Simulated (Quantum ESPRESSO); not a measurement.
# BN (P6_3/mmc): a volume series of phonon spectra, part 2 of 9

Which modes of BN drive its thermal expansion?

Measurements to reproduce:
- volume expansion coefficient 39.6 1e-6/K near room temperature (given in “Anisotropic thermo-mechanical response of layered hexagonal boron nitride and black phosphorus: application as a simultaneous pressure and temperature sensor”, 2023, arxiv:2307.07533)

Quantum ESPRESSO 7.5; DFT PBE, scalar-relativistic, plane waves, GBRV ultrasoft pseudopotentials.

So far. Step 2 (Probe on a coarse mesh): The start is under 4.9 GPa at this level and looks like an insulator or semiconductor on this mesh.

The database entry behind the starting cell differs from later determinations by our own check (about 0.3 % short, minor phase), so it need not match the best structure at ambient conditions.

## (3) Relaxation

Phonons are second derivatives about a minimum, so cell and atoms are relaxed first, inside the symmetry of the start.

Contents of relax.in:

```
&control
   calculation = 'vc-relax'
   prefix = 'x'
   outdir = './tmp'
   pseudo_dir = './pseudo'
   tprnfor = .true.
   tstress = .true.
   forc_conv_thr = 2.0d-05
   etot_conv_thr = 1.0d-07
   nstep = 40
/
&system
   ibrav = 0
   nat = 4
   ntyp = 2
   ecutwfc = 45.0
   ecutrho = 270.0
   occupations = 'fixed'
   nbnd = 10
/
&electrons
   conv_thr = 1.0d-11
   mixing_beta = 0.7
   electron_maxstep = 100
/
&ions
/
&cell
   press_conv_thr = 0.1
/
ATOMIC_SPECIES
 B      10.8100  B.upf
 N      14.0070  N.upf
CELL_PARAMETERS angstrom
     2.498240000    0.000000000    0.000000000
    -1.249120000    2.163539305    0.000000000
     0.000000000    0.000000000    6.635700000
ATOMIC_POSITIONS crystal
 B      0.333333333   0.666666667   0.250000000
 B      0.666666667   0.333333333   0.750000000
 N      0.333333333   0.666666667   0.750000000
 N      0.666666667   0.333333333   0.250000000
K_POINTS automatic
 12 12 4 0 0 0
```

Run with:

```bash
OMP_NUM_THREADS=1 mpirun -n 8 pw.x -nk 8 -in relax.in > relax.out
```

Output:

```text
[banner, memory and clock lines left out]
Program PWSCF v.7.5

     Message from routine setup:
     using ibrav=0 with symmetry is DISCOURAGED, use correct ibrav instead

     G-vector sticks info

     bravais-lattice index     =            0
     lattice parameter (alat)  =       4.7210  a.u.
     unit-cell volume          =     242.0373 (a.u.)^3
     number of atoms/cell      =            4
     number of atomic types    =            2
     number of electrons       =        16.00
     number of Kohn-Sham states=           10
     kinetic-energy cutoff     =      45.0000  Ry
     charge density cutoff     =     270.0000  Ry
     scf convergence threshold =      1.0E-11
     mixing beta               =       0.7000
     number of iterations used =            8  plain     mixing
     energy convergence thresh.=      1.0E-07
     force convergence thresh. =      2.0E-05
     press convergence thresh. =      1.0E-01
     Exchange-correlation= SLA  PW   PBE  PBE
                           (   1   4   3   4   0   0   0)
     nstep                     =           40

     celldm(1)=   4.720989  celldm(2)=   0.000000  celldm(3)=   0.000000
     celldm(4)=   0.000000  celldm(5)=   0.000000  celldm(6)=   0.000000

     crystal axes: (cart. coord. in units of alat)
               a(1) = (   1.000000   0.000000   0.000000 )
               a(2) = (  -0.500000   0.866025   0.000000 )
               a(3) = (   0.000000   0.000000   2.656150 )

     reciprocal axes: (cart. coord. in units 2 pi/alat)
               b(1) = (  1.000000  0.577350 -0.000000 )
               b(2) = (  0.000000  1.154701  0.000000 )
               b(3) = (  0.000000 -0.000000  0.376485 )

     PseudoPot. # 1 for B  read from file:
     ./pseudo/B.upf
     Pseudo is Ultrasoft + core correction, Zval =  3.0
     Using radial grid of  781 points,  4 beta functions with:
                l(1) =   0
                l(2) =   0
                l(3) =   1
                l(4) =   1
     Q(r) pseudized with  8 coefficients,  rinner =    1.100   1.100   1.100

     PseudoPot. # 2 for N  read from file:
     ./pseudo/N.upf
     Pseudo is Ultrasoft + core correction, Zval =  5.0
     Using radial grid of  729 points,  4 beta functions with:
                l(1) =   0
                l(2) =   0
                l(3) =   1
                l(4) =   1
     Q(r) pseudized with  8 coefficients,  rinner =    0.900   0.900   0.900

     atomic species   valence    mass     pseudopotential
     B                 3.00    10.81000     B ( 1.00)
     N                 5.00    14.00700     N ( 1.00)

     24 Sym. Ops., with inversion, found (12 have fractional translation)

   Cartesian axes

     site n.     atom                  positions (alat units)
         1        B      tau(   1) = (  -0.0000000   0.5773503   0.6640375  )
         2        B      tau(   2) = (   0.5000000   0.2886751   1.9921124  )
         3        N      tau(   3) = (  -0.0000000   0.5773503   1.9921124  )
         4        N      tau(   4) = (   0.5000000   0.2886751   0.6640375  )

     number of k points=    57
                       cart. coord. in units 2pi/alat
        k(    1) = (   0.0000000   0.0000000   0.0000000), wk =   0.0034722
        k(    2) = (   0.0000000   0.0000000   0.0941212), wk =   0.0069444
        k(    3) = (   0.0000000   0.0000000  -0.1882424), wk =   0.0034722
        k(    4) = (   0.0000000   0.0962250   0.0000000), wk =   0.0208333
        k(    5) = (   0.0000000   0.0962250   0.0941212), wk =   0.0416667
        k(    6) = (   0.0000000   0.0962250  -0.1882424), wk =   0.0208333
        k(    7) = (   0.0000000   0.1924501   0.0000000), wk =   0.0208333
        k(    8) = (   0.0000000   0.1924501   0.0941212), wk =   0.0416667
        k(    9) = (   0.0000000   0.1924501  -0.1882424), wk =   0.0208333
        k(   10) = (   0.0000000   0.2886751   0.0000000), wk =   0.0208333
        k(   11) = (   0.0000000   0.2886751   0.0941212), wk =   0.0416667
        k(   12) = (   0.0000000   0.2886751  -0.1882424), wk =   0.0208333
        k(   13) = (   0.0000000   0.3849002   0.0000000), wk =   0.0208333
        k(   14) = (   0.0000000   0.3849002   0.0941212), wk =   0.0416667
        k(   15) = (   0.0000000   0.3849002  -0.1882424), wk =   0.0208333
        k(   16) = (   0.0000000   0.4811252   0.0000000), wk =   0.0208333
[...]
Dense  grid:    18101 G-vectors     FFT dimensions: (  25,  25,  72)

     Smooth grid:     9887 G-vectors     FFT dimensions: (  24,  24,  54)

     Initial potential from superposition of free atoms

     starting charge      15.9994, renormalised to      16.0000
     Starting wfcs are   16 randomized atomic wfcs

     per-process dynamical memory:    17.1 Mb

     Self-consistent Calculation

     iteration #  1     ecut=    45.00 Ry     beta= 0.70
     Davidson diagonalization with overlap
     ethr =  1.00E-02,  avg # of iterations =  2.2

     total energy              =     -53.17988064 Ry
     estimated scf accuracy    <       0.77657053 Ry

     iteration #  2     ecut=    45.00 Ry     beta= 0.70
     Davidson diagonalization with overlap
     ethr =  4.85E-03,  avg # of iterations =  2.0

     total energy              =     -53.38604543 Ry
     estimated scf accuracy    <       0.32182964 Ry

     iteration #  3     ecut=    45.00 Ry     beta= 0.70
     Davidson diagonalization with overlap
     ethr =  2.01E-03,  avg # of iterations =  1.9

     total energy              =     -53.43759168 Ry
     estimated scf accuracy    <       0.00384044 Ry

     iteration #  4     ecut=    45.00 Ry     beta= 0.70
     Davidson diagonalization with overlap
     ethr =  2.40E-05,  avg # of iterations =  3.7

     total energy              =     -53.43960024 Ry
     estimated scf accuracy    <       0.00211363 Ry

     iteration #  5     ecut=    45.00 Ry     beta= 0.70
     Davidson diagonalization with overlap
     ethr =  1.32E-05,  avg # of iterations =  2.0

     total energy              =     -53.44005445 Ry
     estimated scf accuracy    <       0.00005885 Ry

     iteration #  6     ecut=    45.00 Ry     beta= 0.70
     Davidson diagonalization with overlap
     ethr =  3.68E-07,  avg # of iterations =  2.2

     total energy              =     -53.44005595 Ry
     estimated scf accuracy    <       0.00001155 Ry

     iteration #  7     ecut=    45.00 Ry     beta= 0.70
     Davidson diagonalization with overlap
     ethr =  7.22E-08,  avg # of iterations =  2.0

     total energy              =     -53.44005741 Ry
     estimated scf accuracy    <       0.00000033 Ry

     iteration #  8     ecut=    45.00 Ry     beta= 0.70
[...]
PseudoPot. # 2 for N  read from file:
     ./pseudo/N.upf
     Pseudo is Ultrasoft + core correction, Zval =  5.0
     Using radial grid of  729 points,  4 beta functions with:
                l(1) =   0
                l(2) =   0
                l(3) =   1
                l(4) =   1
     Q(r) pseudized with  8 coefficients,  rinner =    0.900   0.900   0.900

     atomic species   valence    mass     pseudopotential
     B                 3.00    10.81000     B ( 1.00)
     N                 5.00    14.00700     N ( 1.00)

     24 Sym. Ops., with inversion, found (12 have fractional translation)

   Cartesian axes

     site n.     atom                  positions (alat units)
         1        B      tau(   1) = (  -0.0000000   0.5804235   0.7590334  )
         2        B      tau(   2) = (   0.5026615   0.2902117   2.2771001  )
         3        N      tau(   3) = (  -0.0000000   0.5804235   2.2771001  )
         4        N      tau(   4) = (   0.5026615   0.2902117   0.7590334  )

     number of k points=    57
                       cart. coord. in units 2pi/alat
[...]
k(   50) = (   0.2486763   0.4307200   0.0823416), wk =   0.0416667
        k(   51) = (   0.2486763   0.4307200  -0.1646831), wk =   0.0208333
        k(   52) = (   0.2486763   0.5264356  -0.0000000), wk =   0.0416667
        k(   53) = (   0.2486763   0.5264356   0.0823416), wk =   0.0833333
        k(   54) = (   0.2486763   0.5264356  -0.1646831), wk =   0.0416667
        k(   55) = (   0.3315684   0.5742933  -0.0000000), wk =   0.0069444
        k(   56) = (   0.3315684   0.5742933   0.0823416), wk =   0.0138889
        k(   57) = (   0.3315684   0.5742933  -0.1646831), wk =   0.0069444

     Dense  grid:    20991 G-vectors     FFT dimensions: (  25,  25,  80)

     Smooth grid:    11419 G-vectors     FFT dimensions: (  24,  24,  64)

     Initial potential from superposition of free atoms

     starting charge      15.9994, renormalised to      16.0000
     Starting wfcs are   16 randomized atomic wfcs

     per-process dynamical memory:    18.7 Mb

     Self-consistent Calculation

[...]
total energy              =     -53.44403445 Ry
[...]
iteration #  8     ecut=    45.00 Ry     beta= 0.70
     Davidson diagonalization with overlap
     ethr =  1.81E-09,  avg # of iterations =  2.7

     total energy              =     -53.44403460 Ry
     estimated scf accuracy    <       0.00000002 Ry

     iteration #  9     ecut=    45.00 Ry     beta= 0.70
     Davidson diagonalization with overlap
     ethr =  1.13E-10,  avg # of iterations =  1.8

     total energy              =     -53.44403460 Ry
     estimated scf accuracy    <       0.00000001 Ry

     iteration # 10     ecut=    45.00 Ry     beta= 0.70
     Davidson diagonalization with overlap
     ethr =  6.90E-11,  avg # of iterations =  2.0

     total energy              =     -53.44403460 Ry
     estimated scf accuracy    <          3.0E-10 Ry

     iteration # 11     ecut=    45.00 Ry     beta= 0.70
     Davidson diagonalization with overlap
     ethr =  1.87E-12,  avg # of iterations =  1.9

     total energy              =     -53.44403460 Ry
     estimated scf accuracy    <          4.0E-11 Ry

     iteration # 12     ecut=    45.00 Ry     beta= 0.70
     Davidson diagonalization with overlap
     ethr =  2.52E-13,  avg # of iterations =  1.9

     total energy              =     -53.44403460 Ry
     estimated scf accuracy    <          1.1E-11 Ry

     iteration # 13     ecut=    45.00 Ry     beta= 0.70
     Davidson diagonalization with overlap
     ethr =  1.00E-13,  avg # of iterations =  2.0

     total energy              =     -53.44403460 Ry
     estimated scf accuracy    <          1.2E-13 Ry

     iteration # 14     ecut=    45.00 Ry     beta= 0.70
     Davidson diagonalization with overlap
     ethr =  1.00E-13,  avg # of iterations =  1.0

     total energy              =     -53.44403460 Ry
     estimated scf accuracy    <          3.7E-13 Ry

     iteration # 15     ecut=    45.00 Ry     beta= 0.70
     Davidson diagonalization with overlap
     ethr =  1.00E-13,  avg # of iterations =  1.0

     End of self-consistent calculation

[...]
k = 0.0000-0.0000 0.0823 (  1405 PWs)   bands (ev):

[...]
k =-0.0000 0.0000-0.1647 (  1410 PWs)   bands (ev):

[...]
k =-0.0000-0.5743 0.0000 (  1434 PWs)   bands (ev):

[...]
k =-0.0000-0.5743 0.0823 (  1432 PWs)   bands (ev):

[...]
k =-0.0000-0.5743-0.1647 (  1432 PWs)   bands (ev):

[...]
k = 0.0829 0.5264 0.0823 (  1431 PWs)   bands (ev):

[...]
k = 0.1658 0.2871 0.0823 (  1428 PWs)   bands (ev):

[...]
k = 0.1658 0.3829 0.0823 (  1433 PWs)   bands (ev):

[...]
k = 0.1658 0.4786 0.0823 (  1435 PWs)   bands (ev):

[...]
k = 0.1658 0.5743-0.0000 (  1425 PWs)   bands (ev):

[...]
k = 0.1658 0.5743 0.0823 (  1428 PWs)   bands (ev):

[...]
k = 0.1658 0.5743-0.1647 (  1436 PWs)   bands (ev):

[...]
k = 0.2487 0.4307-0.0000 (  1443 PWs)   bands (ev):

[...]
k = 0.2487 0.4307 0.0823 (  1432 PWs)   bands (ev):

   -11.2911 -11.2595  -4.1925  -4.1807  -2.4804  -2.4682   2.0581   2.4900
     9.0628   9.1537

          k = 0.2487 0.4307-0.1647 (  1438 PWs)   bands (ev):

   -11.2753 -11.2753  -4.1868  -4.1868  -2.4746  -2.4746   2.2707   2.2707
     9.0817   9.0817

          k = 0.2487 0.5264-0.0000 (  1441 PWs)   bands (ev):

   -10.7830 -10.7625  -4.7129  -4.6814  -3.0889  -3.0717   2.8876   3.2244
     8.2099   8.4248

          k = 0.2487 0.5264 0.0823 (  1434 PWs)   bands (ev):

   -10.7800 -10.7655  -4.7084  -4.6862  -3.0866  -3.0745   2.9402   3.1791
     8.2152   8.3686

          k = 0.2487 0.5264-0.1647 (  1432 PWs)   bands (ev):

   -10.7728 -10.7728  -4.6975  -4.6975  -3.0809  -3.0809   3.0633   3.0633
     8.2668   8.2668

          k = 0.3316 0.5743-0.0000 (  1425 PWs)   bands (ev):

   -10.5814 -10.5814  -4.5063  -4.4539  -3.7618  -3.7618   3.3685   3.3685
     8.0992   8.0992

          k = 0.3316 0.5743 0.0823 (  1437 PWs)   bands (ev):

   -10.5813 -10.5813  -4.4987  -4.4617  -3.7623  -3.7623   3.3756   3.3756
     8.0725   8.0725

          k = 0.3316 0.5743-0.1647 (  1434 PWs)   bands (ev):

   -10.5813 -10.5813  -4.4803  -4.4803  -3.7627  -3.7627   3.3828   3.3828
     8.0460   8.0460

     highest occupied, lowest unoccupied level (ev):     3.3828    7.8544

!    total energy              =     -53.44403460 Ry
     estimated scf accuracy    <          9.6E-14 Ry

     The total energy is the sum of the following terms:
     one-electron contribution =     -26.85837478 Ry
     hartree contribution      =      20.96564792 Ry
     xc contribution           =     -16.93220603 Ry
     ewald contribution        =     -30.61910170 Ry

     convergence has been achieved in  15 iterations

     Forces acting on atoms (cartesian axes, Ry/au):

     atom    1 type  1   force =    -0.00000000   -0.00000000    0.00000000
     atom    2 type  1   force =    -0.00000000    0.00000000   -0.00000000
     atom    3 type  2   force =    -0.00000000   -0.00000000   -0.00000000
     atom    4 type  2   force =     0.00000000    0.00000000   -0.00000000

     Total force =     0.000000     Total SCF correction =     0.000000

     Computing stress (Cartesian axis) and pressure

          total   stress  (Ry/bohr**3)                   (kbar)     P=        1.59
   0.00000051   0.00000000  -0.00000000            0.07        0.00       -0.00
   0.00000000   0.00000051  -0.00000000            0.00        0.07       -0.00
  -0.00000000  -0.00000000   0.00003149           -0.00       -0.00        4.63

     XML data file, charge density, pseudopotentials, collected wavefunctions
```

Wall time 28 s (8 MPI ranks of Arm Neoverse V1, shared host); 3.7 min of CPU time.

Step by step:

```
step  energy less that of the first step (eV)  largest force (eV/Å)  volume (Å³)
   1                                   0.0000                0.0000        35.87
   2                                  -0.0055                0.0000        36.77
   3                                  -0.0124                0.0000        36.62
   4                                  -0.0171                0.0000        36.80
   5                                  -0.0229                0.0000        37.19
   6                                  -0.0305                0.0000        37.83
   7                                  -0.0396                0.0000        38.86
   8                                  -0.0478                0.0000        40.45
   9                                  -0.0494                0.0000        41.47
  10                                  -0.0494                0.0000        41.45
  11                                  -0.0494                0.0000        41.43
  12                                  -0.0494                0.0000        41.43
  13                                  -0.0541                0.0000        41.43
```

```
     cell as run  before  after   change
           a (Å)   2.498  2.512   +0.5 %
           b (Å)   2.498  2.512   +0.5 %
           c (Å)   6.636  7.585  +14.3 %
volume (Å³/atom)    8.97  10.36  +15.5 %
```

The relaxed structure:

```xyz
4
Lattice="2.5115 0.0000 0.0000 -1.2558 2.1751 0.0000 0.0000 0.0000 7.5850" Properties=species:S:1:pos:R:3 pbc="T T T"
B     0.0000    1.4500    1.8962
B     1.2558    0.7250    5.6887
N     0.0000    1.4500    5.6887
N     1.2558    0.7250    1.8962
```

This step gave:

```
volume per atom   : 10.36 Å³
pressure          : 0.159 GPa
gap on the k-mesh : 4.472 eV
```

After the last step pw.x solved the final cell once more on a basis chosen for it, which moves the energy without moving the atoms.

(Part 2 of 9 ends here.)

[Logs are printed without paths, hosts, clocks, repeated set-up lines and the standing remarks that a program may print on its own settings, such as how far it seeks lower states.]

[Hosts, paths, dates, database ids (printed as entryN), source tags and the programs' standing remarks are cut or masked in the printed files.]

[A step with changed settings may run another functional than the one named; its input shows which.]

[Pressures of single members of a volume series are the stress at the run's cutoff; with an incomplete basis they can lie off −dE/dV of the same runs, and they are not shown converged.]
